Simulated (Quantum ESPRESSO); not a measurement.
# InP (F-43m): modes at Γ and the response to a field, part 3 of 3

Which modes does InP (F-43m) have at the zone centre?

Quantum ESPRESSO 7.5; DFT LDA, scalar-relativistic, plane waves, PseudoDojo norm-conserving pseudopotentials.

So far. Step 6 (Zone-centre analysis): The rule moves no optical mode by more than 0.1 cm⁻¹. Step 7 (Modes along a direction of q (1 0 0)): The field moves one mode, from 304 to 334 cm⁻¹; the others stay.

The database entry behind the starting cell differs from later determinations by our own check (0.1 to 0.3 % short, probably kX units), so it need not match the best structure at ambient conditions.

## 11. Linear response at Γ, volume × 0.97

It starts from a fresh copy of the ground state of step 10.

ph.in reads:

```
phonons
&INPUTPH
  prefix = 'x'
  outdir = './tmp'
  fildyn = 's.dyn'
  tr2_ph = 1.0d-18
  epsil  = .true.
/
0.000000000000 0.000000000000 0.000000000000
```

Started as:

```bash
$ OMP_NUM_THREADS=1 mpirun -n 4 ph.x -nk 4 -in ph.in > ph.out
```

What it wrote:

```text
[banners, grids, parts of the stress and lines that vanish by symmetry left out]
[banner, memory and clock lines left out]
Program PHONON v.7.5

[...]
Exchange-correlation= PW
                           (   1   4   0   0   0   0   0)
[...]
kinetic-energy cut-off    =      77.0000  Ry
     charge density cut-off    =     308.0000  Ry
     convergence threshold     =      1.0E-18
[...]
Exchange-correlation= PW
                           (   1   4   0   0   0   0   0)
[...]
q = (   0.0000000   0.0000000   0.0000000 )
     25 Sym.Ops. (with q -> -q+G )
     G cutoff =  925.5381  (  29603 G-vectors)     FFT grid: ( 45, 45, 45)
     number of k points=    72
[...]
Mode symmetry, T_d (-43m)  point group:
[...]
Dielectric constant
[...]
End of electric fields calculation
          Dielectric constant in cartesian axis
          (      11.848550937       0.000000000      -0.000000000 )
          (      -0.000000000      11.848550937      -0.000000000 )
          (       0.000000000      -0.000000000      11.848550937 )
          Effective charges (d Force / dE) in cartesian axis without acoustic sum rule applied (asr)
           atom    1  In    Mean Z*:        2.41897
      Ex  (        2.41897        0.00000       -0.00000 )
      Ey  (        0.00000        2.41897        0.00000 )
      Ez  (        0.00000        0.00000        2.41897 )
           atom    2  P     Mean Z*:       -2.43612
      Ex  (       -2.43612        0.00000        0.00000 )
      Ey  (        0.00000       -2.43612       -0.00000 )
      Ez  (        0.00000       -0.00000       -2.43612 )
          Effective charges Sum: Mean:       -0.01715
[...]
Effective charges (d Force / dE) in cartesian axis with asr applied:
           atom    1  In    Mean Z*:        2.42755
[...]
atom    2  P     Mean Z*:       -2.42755
[...]
Representation #   1 modes #   1   2   3
[...]
iter #   2   av.it.:  15.8
      thresh= 2.340E-05 alpha_mix =  0.700 |ddv_scf|^2 =  6.509E-09
```

Run time: 3.4 min. Hardware: 4 MPI ranks of Arm Neoverse V1, shared host.

The run was cut off at its time limit.

## 12. Ground state, volume × 1.03

scf.in reads:

```
&CONTROL
  calculation = 'scf'
  prefix      = 'x'
  outdir      = './tmp'
  pseudo_dir  = './pseudo'
  tprnfor     = .true.
  tstress     = .true.
/
&SYSTEM
  ibrav       = 2
  celldm(1)   = 11.11194709
  nat         = 2
  ntyp        = 2
  ecutwfc     = 77.0
  occupations = 'fixed'
  nbnd        = 11
/
&ELECTRONS
  conv_thr         = 1.0d-12
  mixing_beta      = 0.7
  electron_maxstep = 100
/
ATOMIC_SPECIES
 In    114.8180  In.upf
 P      30.9738  P.upf
ATOMIC_POSITIONS crystal
 In     0.000000000   0.000000000   0.000000000
 P      0.250000000   0.250000000   0.250000000
K_POINTS automatic
 12 12 12 0 0 0
```

Started as:

```bash
$ OMP_NUM_THREADS=1 mpirun -n 4 pw.x -nk 4 -in scf.in > scf.out
```

What it wrote:

```text
[banners, grids, parts of the stress and lines that vanish by symmetry left out]
[banner, memory and clock lines left out]
Program PWSCF v.7.5

[...]
kinetic-energy cutoff     =      77.0000  Ry
     charge density cutoff     =     308.0000  Ry
     scf convergence threshold =      1.0E-12
[...]
Exchange-correlation= SLA  PW   NOGX NOGC
                           (   1   4   0   0   0   0   0)
[...]
24 Sym. Ops. (no inversion) found
[...]
number of k points=    72
[...]
End of self-consistent calculation
[...]
highest occupied, lowest unoccupied level (ev):     6.7559    7.1890
!    total energy              =    -146.43818617 Ry
[...]
convergence has been achieved in  11 iterations
[...]
atom    1 type  1   force =    -0.00000000    0.00000000   -0.00000000
     atom    2 type  2   force =     0.00000000   -0.00000000    0.00000000
     Total force =     0.000000     Total SCF correction =     0.000000
[...]
total   stress  (Ry/bohr**3)                   (kbar)     P=      -19.63
[...]
XML data file, charge density, pseudopotentials, collected wavefunctions
```

Elapsed: 19 s, on 4 MPI ranks.

Read from the output:

```yaml
volume_per_atom: 25.41 Å³
pressure: -1.963 GPa
gap_on_the_k_mesh: 0.4331 eV
```

## 13. Linear response at Γ, volume × 1.03

It starts from a fresh copy of the ground state of step 12.

ph.in is that of step 11.

Started as:

```bash
$ OMP_NUM_THREADS=1 mpirun -n 4 ph.x -nk 4 -in ph.in > ph.out
```

What it wrote:

```text
[banners, grids, parts of the stress and lines that vanish by symmetry left out]
[banner, memory and clock lines left out]
Program PHONON v.7.5

[...]
Exchange-correlation= PW
                           (   1   4   0   0   0   0   0)
[...]
kinetic-energy cut-off    =      77.0000  Ry
     charge density cut-off    =     308.0000  Ry
     convergence threshold     =      1.0E-18
[...]
Exchange-correlation= PW
                           (   1   4   0   0   0   0   0)
[...]
q = (   0.0000000   0.0000000   0.0000000 )
     25 Sym.Ops. (with q -> -q+G )
     G cutoff =  963.3216  (  31139 G-vectors)     FFT grid: ( 45, 45, 45)
     number of k points=    72
[...]
Mode symmetry, T_d (-43m)  point group:
[...]
Dielectric constant
[...]
End of electric fields calculation
          Dielectric constant in cartesian axis
          (      16.416029907      -0.000000000      -0.000000000 )
          (      -0.000000000      16.416029907       0.000000000 )
          (      -0.000000000       0.000000000      16.416029907 )
          Effective charges (d Force / dE) in cartesian axis without acoustic sum rule applied (asr)
           atom    1  In    Mean Z*:        2.52515
      Ex  (        2.52515        0.00000        0.00000 )
      Ey  (        0.00000        2.52515        0.00000 )
      Ez  (        0.00000        0.00000        2.52515 )
           atom    2  P     Mean Z*:       -2.55676
      Ex  (       -2.55676       -0.00000        0.00000 )
      Ey  (       -0.00000       -2.55676        0.00000 )
      Ez  (        0.00000        0.00000       -2.55676 )
          Effective charges Sum: Mean:       -0.03161
[...]
Effective charges (d Force / dE) in cartesian axis with asr applied:
           atom    1  In    Mean Z*:        2.54095
[...]
atom    2  P     Mean Z*:       -2.54095
[...]
Representation #   1 modes #   1   2   3
[...]
iter #   3   av.it.:  15.8
      thresh= 8.123E-06 alpha_mix =  0.700 |ddv_scf|^2 =  8.657E-11
```

Elapsed: 3.6 min, on 4 MPI ranks.

The run was cut off at its time limit.

## 14. Self-consistent run for the response, volume × 1.06

scf.in, as its differences from that of step 12:

```diff
@@ -10,3 +10,3 @@
   ibrav       = 2
-  celldm(1)   = 11.11194709
+  celldm(1)   = 11.21879929
   nat         = 2
```

Started as:

```bash
$ OMP_NUM_THREADS=1 mpirun -n 4 pw.x -nk 4 -in scf.in > scf.out
```

What it wrote:

```text
[banners, grids, parts of the stress and lines that vanish by symmetry left out]
[banner, memory and clock lines left out]
Program PWSCF v.7.5

[...]
kinetic-energy cutoff     =      77.0000  Ry
     charge density cutoff     =     308.0000  Ry
     scf convergence threshold =      1.0E-12
[...]
Exchange-correlation= SLA  PW   NOGX NOGC
                           (   1   4   0   0   0   0   0)
[...]
24 Sym. Ops. (no inversion) found
[...]
number of k points=    72
[...]
End of self-consistent calculation
[...]
highest occupied, lowest unoccupied level (ev):     6.3972    6.6731
!    total energy              =    -146.43627873 Ry
[...]
convergence has been achieved in  11 iterations
[...]
atom    1 type  1   force =     0.00000000    0.00000000    0.00000000
     atom    2 type  2   force =    -0.00000000   -0.00000000   -0.00000000
     Total force =     0.000000     Total SCF correction =     0.000000
[...]
total   stress  (Ry/bohr**3)                   (kbar)     P=      -36.21
[...]
XML data file, charge density, pseudopotentials, collected wavefunctions
```

The job ended after 21 s (4 MPI ranks; 84 s of CPU time).

This step gave:

```
volume per atom   : 26.15 Å³
pressure          : -3.621 GPa
gap on the k-mesh : 0.2759 eV
```

## 15. Zone-centre response, volume × 1.06

It starts from a fresh copy of the ground state of step 14.

ph.in is that of step 13.

Started as:

```bash
$ OMP_NUM_THREADS=1 mpirun -n 4 ph.x -nk 4 -in ph.in > ph.out
```

What it wrote:

```text
[banners, grids, parts of the stress and lines that vanish by symmetry left out]
[banner, memory and clock lines left out]
Program PHONON v.7.5

[...]
Exchange-correlation= PW
                           (   1   4   0   0   0   0   0)
[...]
kinetic-energy cut-off    =      77.0000  Ry
     charge density cut-off    =     308.0000  Ry
     convergence threshold     =      1.0E-18
[...]
Exchange-correlation= PW
                           (   1   4   0   0   0   0   0)
[...]
q = (   0.0000000   0.0000000   0.0000000 )
     25 Sym.Ops. (with q -> -q+G )
     G cutoff =  981.9373  (  32311 G-vectors)     FFT grid: ( 45, 45, 45)
     number of k points=    72
[...]
Mode symmetry, T_d (-43m)  point group:
[...]
Dielectric constant
[...]
End of electric fields calculation
          Dielectric constant in cartesian axis
          (      29.660299511      -0.000000000      -0.000000000 )
          (      -0.000000000      29.660299511      -0.000000000 )
          (       0.000000000       0.000000000      29.660299511 )
          Effective charges (d Force / dE) in cartesian axis without acoustic sum rule applied (asr)
           atom    1  In    Mean Z*:        2.60434
      Ex  (        2.60434        0.00000        0.00000 )
      Ey  (        0.00000        2.60434        0.00000 )
      Ez  (        0.00000        0.00000        2.60434 )
           atom    2  P     Mean Z*:       -2.65469
      Ex  (       -2.65469        0.00000        0.00000 )
      Ey  (        0.00000       -2.65469        0.00000 )
      Ez  (        0.00000        0.00000       -2.65469 )
          Effective charges Sum: Mean:       -0.05035
[...]
Effective charges (d Force / dE) in cartesian axis with asr applied:
           atom    1  In    Mean Z*:        2.62952
[...]
atom    2  P     Mean Z*:       -2.62952
[...]
Representation #   1 modes #   1   2   3
[...]
[... iterations left out ...]
      iter #   4   av.it.:  16.2
      thresh= 9.303E-07 alpha_mix =  0.700 |ddv_scf|^2 =  1.114E-11
```

Run time: 4 min. Hardware: 4 MPI ranks.

The run was cut off at its time limit.

## 16. Summary of results

```json
{
  "space group after relaxation": "F-43m",
  "volume per atom": "24.7 Å³",
  "gap on the k-mesh": "0.595 eV",
  "highest optical zone-centre mode (no LO-TO term)": "304.2 cm⁻¹",
  "highest mode moved by the LO-TO term (probably not converged in the k mesh)": "334.1 cm⁻¹",
  "mean high-frequency dielectric constant (probably not converged in the k mesh)": "13.2",
  "largest Born charge in size (third of the trace) (probably not converged in the k mesh)": "2.49 e",
  "mean static dielectric constant (probably not converged in the k mesh)": "15.9",
  "imaginary optical modes at the zone centre (no q mesh in this session)": "none"
}
```

**Reading.** At the LDA level the optical modes of InP (F-43m) at the zone centre (no LO-TO term) lie at 304 cm⁻¹. Along the directions run, the highest mode that the macroscopic field moves lies at 334 cm⁻¹. Lattice motion raises the mean dielectric constant from 13.17 to 15.89. ε∞, the Born charges and what follows from them are probably not converged in the k mesh. The Lyddane-Sachs-Teller relation holds: (ωLO/ωTO)² is 1.21 and ε₀/ε∞ is 1.21. These are harmonic frequencies at zero temperature: anharmonic shifts and linewidths and thermal expansion are left out.

Computed beside measured:

| quantity | measured | LDA PseudoDojo norm-conserving, Quantum ESPRESSO |
| --- | --- | --- |
| Raman mode, TO (cm⁻¹) | 306.9 | 304 (-0.9 %) |

Measured values from pmc:9331096 (2022).

**Verdict.** The Raman mode is off by -0.9 %: good agreement. The grades are ours: good and fair within 3 and 7 % for the Raman mode. Zero-point motion and thermal expansion are not in the computed Raman mode. Limits of convergence are named above.

[Host names and launcher messages were left out of these logs when they were recorded.]

[Logs are printed without paths, hosts, clocks, repeated set-up lines and the standing remarks that a program may print on its own settings, such as how far it seeks lower states.]

[Hosts, paths, dates, database ids (printed as entryN), source tags and the programs' standing remarks are cut or masked in the printed files.]
